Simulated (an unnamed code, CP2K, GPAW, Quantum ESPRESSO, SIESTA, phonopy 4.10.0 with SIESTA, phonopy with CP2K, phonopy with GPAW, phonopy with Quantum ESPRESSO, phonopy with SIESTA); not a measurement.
# CdS (Hawleyite): vibrational entropy S against temperature, fitted and tested on a withheld row

System: CdS (Hawleyite), 1 Cd and 1 S in the cell, space group F-43m. Cell as run: a = 4.188, b = 4.188, c = 4.188 Å, angles 60.0, 60.0, 60.0°, 2 atoms.

Method: DFT PBE, numerical atomic orbitals (SZ), PseudoDojo norm-conserving pseudopotentials converted to PSML (phonopy 4.10.0 with SIESTA 5.4.2). Settings shared by all rows: grid guard on, SZ basis, cutoff 800 Ry, orbital energy shift 0.01 Ry, smearing width 0.01 eV, 4×4×4 k-mesh, 2×2×2 supercell, displacement 0.01 Å, n displaced cells 2. These are harmonic frequencies at zero temperature: anharmonic shifts and linewidths and thermal expansion are left out. The q mesh stands for a supercell only 8.4 Å across, so branches between the solved wavevectors are rough.

Harmonic thermodynamic functions per atom, summed by phonopy over a mesh off the zone centre; melting is ignored.

The table, with one value held back:

| temperature (K) | vibrational entropy S (J/mol-atom/K) |
| --- | --- |
| 0 | 0.00 |
| 50 | 5.24 |
| 100 | 12.66 |
| 200 | 24.98 |
| 300 | 33.89 |
| 400 | ? |
| 500 | 45.96 |
| 600 | 50.39 |
| 700 | 54.16 |
| 800 | 57.45 |
| 900 | 60.35 |
| 1000 | 62.96 |

Choose a law, fit it, and give the withheld vibrational entropy S (temperature = 400 K).

**Law.** At high temperature the harmonic entropy is S = 3R [ln(T/θ₀) + 1] + b/T², with kθ₀ the geometric mean of ħω, so S − 3R ln T is a straight line in 1/T² (3R = 24.943 J/(mol K), T in K). Only rows from 300 K up are used. In symbols, S − 3R ln T = c0 + c1 (10⁴/T²), with vibrational entropy S in J/mol-atom/K.

**Fit.** Least squares on 7 rows: the means are 0.0338953 for 10⁴/T² and -109.115 for S − 3R ln T; the sums about the means are Sxx = 0.00758787 and Sxy = 0.0722199. So c1 = Sxy/Sxx = 9.5178 and c0 = -109.115 − c1 × 0.0338953 = -109.438.

| temperature (K) | 10⁴/T² | S − 3R ln T | computed | fit | computed − fit |
| --- | --- | --- | --- | --- | --- |
| 300 | 0.11111 | -108.3817 | 33.89 | 33.891 | -0.001 |
| 500 | 0.04 | -109.0535 | 45.96 | 45.956 | 0.004 |
| 600 | 0.027778 | -109.1712 | 50.39 | 50.388 | 0.002 |
| 700 | 0.020408 | -109.2462 | 54.16 | 54.162 | -0.002 |
| 800 | 0.015625 | -109.2869 | 57.45 | 57.448 | 0.002 |
| 900 | 0.012346 | -109.3249 | 60.35 | 60.354 | -0.004 |
| 1000 | 0.01 | -109.3429 | 62.96 | 62.960 | 0.000 |

The intercept is 3R (1 − ln θ₀), so θ₀ = exp(1 − c0/3R) = 219 K, or 152 cm⁻¹.

**Prediction.** At temperature = 400 K, 10⁴/T² = 0.0625, the fit gives S − 3R ln T = -108.8431, so the law predicts 40.604 J/mol-atom/K. The computed value is 40.61 J/mol-atom/K, within one unit of its last digit of the prediction. The row lies between fitted rows, so this is an interpolation.

Run time: 37 s on 4 threads of Arm Neoverse V2, shared host (SIESTA, forces on displaced supercells, PBE, CdS, 2 atoms in the unit cell, k-mesh 4×4×4, basis SZ, supercell 2×2×2).

[Hosts, paths, dates, database ids (printed as entryN), source tags and the programs' standing remarks are cut or masked in the printed files.]

[This study's Quantum ESPRESSO runs used version 7.5.]
